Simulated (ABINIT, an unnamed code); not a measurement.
# KMgH3 (Pm-3m): G0W0 on several meshes in ABINIT, part 2 of 2

Wanted: mesh dependence and cost of G0W0 for KMgH3 (Pm-3m).

ABINIT 10.8.3.22 (patched build); LDA and many-body steps on it, plane waves. Known limits of the many-body steps: not at the basis limit; coarse k mesh.

So far. Step 4 (2×2×2): The gap on the mesh goes from 2.05 eV to 4.17 eV, a correction of +2.12 eV. Step 5 (Empty states on the mesh, 4×4×4 mesh, 58 bands): On this mesh the gap is 2.048 eV.

### Step 6. Screening, 4×4×4 mesh, 54 bands, screening to 114.3 eV

This step: RPA screening on LDA, plane waves, norm-conserving pseudopotentials.

The input, run.abi:

```
acell 3*1.0 Angstrom
rprim 
  4.025000000000 0.000000000000 0.000000000000
  0.000000000000 4.025000000000 0.000000000000
  0.000000000000 0.000000000000 4.025000000000
ntypat 3
znucl 19 12 1
natom 5
typat 1 2 3 3 3
xred 
  0.000000000000 0.000000000000 0.000000000000
  0.500000000000 0.500000000000 0.500000000000
  0.000000000000 0.500000000000 0.500000000000
  0.500000000000 0.000000000000 0.500000000000
  0.500000000000 0.500000000000 0.000000000000
pp_dirpath "pseudos"
pseudos "K.upf, Mg.upf, H.upf"
ecut 38
ngkpt 4 4 4
nshiftk 1
shiftk 0 0 0
kptopt 1
chksymbreak 0
istwfk *1
occopt 1
irdwfk 1
optdriver 3
nband 54
ecuteps 4.2
inclvkb 2
awtr 1
symchi 1
indata_prefix "in"
outdata_prefix "out"
tmpdata_prefix "tmp"
```

The run is started by

```sh
$ abinit run.abi > log
```

Numbers of over 12 decimals in the logs are rounded to 6 here.

The program printed:

```text
.Version 10.8.3.22 of ABINIT. v10.8.2 released Aug 2026.

 Symmetries : space group Pm -3 m (#221); Bravais cP (primitive cubic)
[... echo of the input left out ...]
== DATASET  1 ==================================================================
-   mpi_nproc: 1, omp_nthreads: -1 (-1 if OMP is not activated)

--- !DatasetInfo
iteration_state: {dtset: 1, }
dimensions: {natom: 5, nkpt: 10, mband: 54, nsppol: 1, nspinor: 1, nspden: 1, mpw: 4956, }
cutoff_energies: {ecut:  38.0, pawecutdg:  -1.0, }
electrons: {nelect:   2.20000000E+01, charge:   0.00000000E+00, occopt:   1.00000000E+00, tsmear:   1.00000000E-02, }

 SCREENING: Calculation of the susceptibility and dielectric matrices

 Based on a program developped by R.W. Godby, V. Olevano, G. Onida, and L. Reining.
 Incorporated in ABINIT by V. Olevano, G.-M. Rignanese, and M. Torrent.
.Using double precision arithmetic ; gwpc =  8

[... cell and pseudopotentials left out ...]
--------------------------------------------------------------------------------

 ==== K-mesh for the wavefunctions ====
 Number of points in the irreducible wedge :    10
[... list of points left out ...]
 Together with 48 symmetry operations and time-reversal symmetry
 yields    64 points in the full Brillouin Zone.

 ==== Q-mesh for the screening function ====
 Number of points in the irreducible wedge :    10
[... list of points left out ...]
 Together with 48 symmetry operations and time-reversal symmetry
 yields    64 points in the full Brillouin Zone.

 setmesh: FFT mesh size selected  =    27x   27x   27
          total number of points  =        19683

 vcoul_init : cutoff-mode = AUXILIARY_FUNCTION
 q-points for optical limit:   1
     1)      0.000010    0.000020    0.000030

- screening: taking advantage of time-reversal symmetry
- Maximum band index for partially occupied states nbvw = 11
- Remaining bands to be divided among processors   nbcw = 43
- Number of bands treated by each node ~43

 Number of electrons calculated from density =   22.0000; Expected =   22.0000
 average of density, n =  0.049995
 r_s =    1.6839
 omega_plasma =   21.5685 [eV]

 calculating chi0 at frequencies [eV] :
  1    0.000000E+00    0.000000E+00
  2    0.000000E+00    2.156849E+01

--------------------------------------------------------------------------------
  q-point number  1        q = ( 0.000000, 0.000000, 0.000000) [r.l.u.]
--------------------------------------------------------------------------------
[... chi0 elements left out ...]
 For q-point:  0.000010 0.000020 0.000030
  dielectric constant =   3.5475
  dielectric constant without local fields =   3.9725

  Average fulfillment of the sum rule on Im[epsilon] for q-point    1 :     44.71  [%]
[... wings left out ...]
  q-point number  2        q = ( 0.250000, 0.000000, 0.000000) [r.l.u.]
--------------------------------------------------------------------------------
[... chi0 elements left out ...]
  Average fulfillment of the sum rule on Im[epsilon] for q-point    2 :     55.76  [%]

 [... 8 further q-points ...]
```

Numbers from this step:

```
ε∞ with local fields, on this mesh, along the program's q direction : 3.547
the same without local fields                                       : 3.973
plasma frequency                                                    : 21.57 eV
plane waves in the screening matrix                                 : 179
```

### Step 7. 4×4×4

This step: G0W0 on LDA, plane waves, norm-conserving pseudopotentials.

Changes to run.abi since step 6:

```diff
@@ -26,8 +26,19 @@
 irdwfk 1
-optdriver 3
+optdriver 4
 nband 54
+gwcalctyp 0
+ecutsigx 38
+symsigma 1
+nkptgw 3
+kptgw 
+  0.5000000000 0.0000000000 0.0000000000
+  0.5000000000 0.5000000000 0.5000000000
+  0.0000000000 0.0000000000 0.0000000000
+bdgw 
+  10 13
+  9 15
+  10 14
 ecuteps 4.2
-inclvkb 2
-awtr 1
-symchi 1
+irdscr 1
+ppmodel 1
 indata_prefix "in"
```

The run is started by

```sh
$ abinit run.abi > log
```

The program printed:

```text
.Version 10.8.3.22 of ABINIT. v10.8.2 released Aug 2026.

 Symmetries : space group Pm -3 m (#221); Bravais cP (primitive cubic)
[... echo of the input left out ...]
== DATASET  1 ==================================================================
-   mpi_nproc: 1, omp_nthreads: -1 (-1 if OMP is not activated)

--- !DatasetInfo
iteration_state: {dtset: 1, }
dimensions: {natom: 5, nkpt: 10, mband: 54, nsppol: 1, nspinor: 1, nspden: 1, mpw: 4956, }
cutoff_energies: {ecut:  38.0, pawecutdg:  -1.0, }
electrons: {nelect:   2.20000000E+01, charge:   0.00000000E+00, occopt:   1.00000000E+00, tsmear:   1.00000000E-02, }

 SIGMA: Calculation of the GW corrections

 Based on a program developped by R.W. Godby, V. Olevano, G. Onida, and L. Reining.
 Incorporated in ABINIT by V. Olevano, G.-M. Rignanese, and M. Torrent.
.Using double precision arithmetic ; gwpc =  8

[... cell and pseudopotentials left out ...]
--------------------------------------------------------------------------------

 ==== K-mesh for the wavefunctions ====
 Number of points in the irreducible wedge :    10
[... list of points left out ...]
 Together with 48 symmetry operations and time-reversal symmetry
 yields    64 points in the full Brillouin Zone.

 ==== Q-mesh for screening function ====
 Number of points in the irreducible wedge :    10
[... list of points left out ...]
 Together with 48 symmetry operations and time-reversal symmetry
 yields    64 points in the full Brillouin Zone.

 vcoul_init : cutoff-mode = AUXILIARY_FUNCTION
 q-points for optical limit:   1
     1)      0.000010    0.000020    0.000030
 setmesh: FFT mesh size selected  =    45x   45x   45
          total number of points  =        91125

 Number of electrons calculated from density =   22.0000; Expected =   22.0000
[...]
number of plane-waves for wavefunctions          4945
 number of bands                                    54
 number of q-points in IBZ                          10
 number of frequencies                               2
 number of real frequencies                          1
 number of imag frequencies                          1

 matrix elements of self-energy operator (all in [eV])

 Perturbative Calculation

--- !SelfEnergy_ee
iteration_state: {dtset: 1, }
kpoint     : [   0.500,    0.000,    0.000, ]
spin       : 1
KS_gap     :    5.054
QP_gap     :    7.659
Delta_QP_KS:    2.605
data: !SigmaeeData |
     Band     E0 <VxcDFT>   SigX SigC(E0)      Z dSigC/dE  Sig(E)    E-E0       E
       10  -1.018 -10.052 -14.027   2.464   0.776  -0.289 -11.225  -1.173  -2.191
       11   1.864 -11.021 -14.253   1.864   0.790  -0.266 -12.101  -1.080   0.784
       12   6.918  -9.637  -4.435  -3.344   0.821  -0.219  -8.113   1.525   8.443
[...]
--- !SelfEnergy_ee
iteration_state: {dtset: 1, }
kpoint     : [   0.500,    0.500,    0.500, ]
spin       : 1
KS_gap     :    4.216
QP_gap     :    6.571
Delta_QP_KS:    2.355
data: !SigmaeeData |
     Band     E0 <VxcDFT>   SigX SigC(E0)      Z dSigC/dE  Sig(E)    E-E0       E
[...]
--- !SelfEnergy_ee
iteration_state: {dtset: 1, }
kpoint     : [   0.000,    0.000,    0.000, ]
spin       : 1
KS_gap     :    5.981
QP_gap     :    8.278
Delta_QP_KS:    2.297
data: !SigmaeeData |
     Band     E0 <VxcDFT>   SigX SigC(E0)      Z dSigC/dE  Sig(E)    E-E0       E
[...]
13   7.350  -9.332  -4.399  -3.417   0.817  -0.224  -8.093   1.239   8.589
       14   7.350  -9.332  -4.399  -3.417   0.817  -0.224  -8.093   1.239   8.589

== END DATASET(S) ==============================================================
================================================================================

 -outvars: echo values of variables after computation  --------
           etotal      0.0000000000E+00
            nband          54
             nkpt          10
          spgroup         221
 [... the other variables as echoed above ...]

 Calculation completed.
```

Numbers from this step:

| Item | Value |
| --- | --- |
| G0W0 gap on the points computed | 4.311 eV |
| starting gap on the mesh | 2.048 eV |
| k of the valence top | 0.5, 0, 0 |
| k of the conduction bottom | 0.5, 0.5, 0.5 |
| Z at the valence top | 0.79 |
| Z at the conduction bottom | 0.824 |
| least direct G0W0 gap on the computed points | 6.571 eV |

Against G0W0 in ABINIT (2×2×2 mesh, 54 bands, screening to 114.3 eV, Godby-Needs plasmon pole), the gap moves by +0.139 eV.

### Step 8. Side by side

```tsv
run	mesh	bands	screening cutoff (eV)	DFT gap (eV)	gap on the mesh (eV)	direct (eV)	ε∞ used
2×2×2	2×2×2	54	114.3	2.048	4.172	6.401	4.38
4×4×4	4×4×4	54	114.3	2.048	4.311	6.571	3.55
```

### Step 9. Results

```
2×2×2        : 4.172 eV
4×4×4        : 4.311 eV
known limits : not at the basis limit; coarse k mesh
```

**Reading.** 4×4×4: +0.139 eV against 2×2×2. Bands and cutoff are finite, so the gap is not at the basis limit. The miss can reach some tenths of an eV and take either sign; the mesh is an error of its own. In the G0W0 runs levels were corrected at 3 k points alone, so a gap called «on the mesh» is the least over those, and an edge elsewhere would be missed. The 2×2×2 mesh is coarse for this cell, which bears on the long-range parts of exchange and screening. This is the ideal cubic cell; many perovskites, halides above all, are cubic only on average, and local tilts or off-centring can widen the gap.

[Paths, hosts, dates, memory and timing lines, banners, echoed tables and standing remarks are left out of the program output.]

[Logs are printed without paths, hosts, clocks, repeated set-up lines and the standing remarks that a program may print on its own settings, such as how far it seeks lower states.]

[Runs of the session that timed out or met a known fault of the program may be left out.]

[Hosts, paths, dates, database ids (printed as entryN), source tags and the programs' standing remarks are cut or masked in the printed files.]

[G0W0 gaps are taken among the corrected bands and points alone; a level outside them can change the order at an edge.]

[Where the unnamed code stands beside ABINIT at settings called matched, ABINIT's density can come from a denser mesh and the files from another edition; pairs whose starting gaps differed by over 0.03 eV were left out, so agreement reads better than it is.]
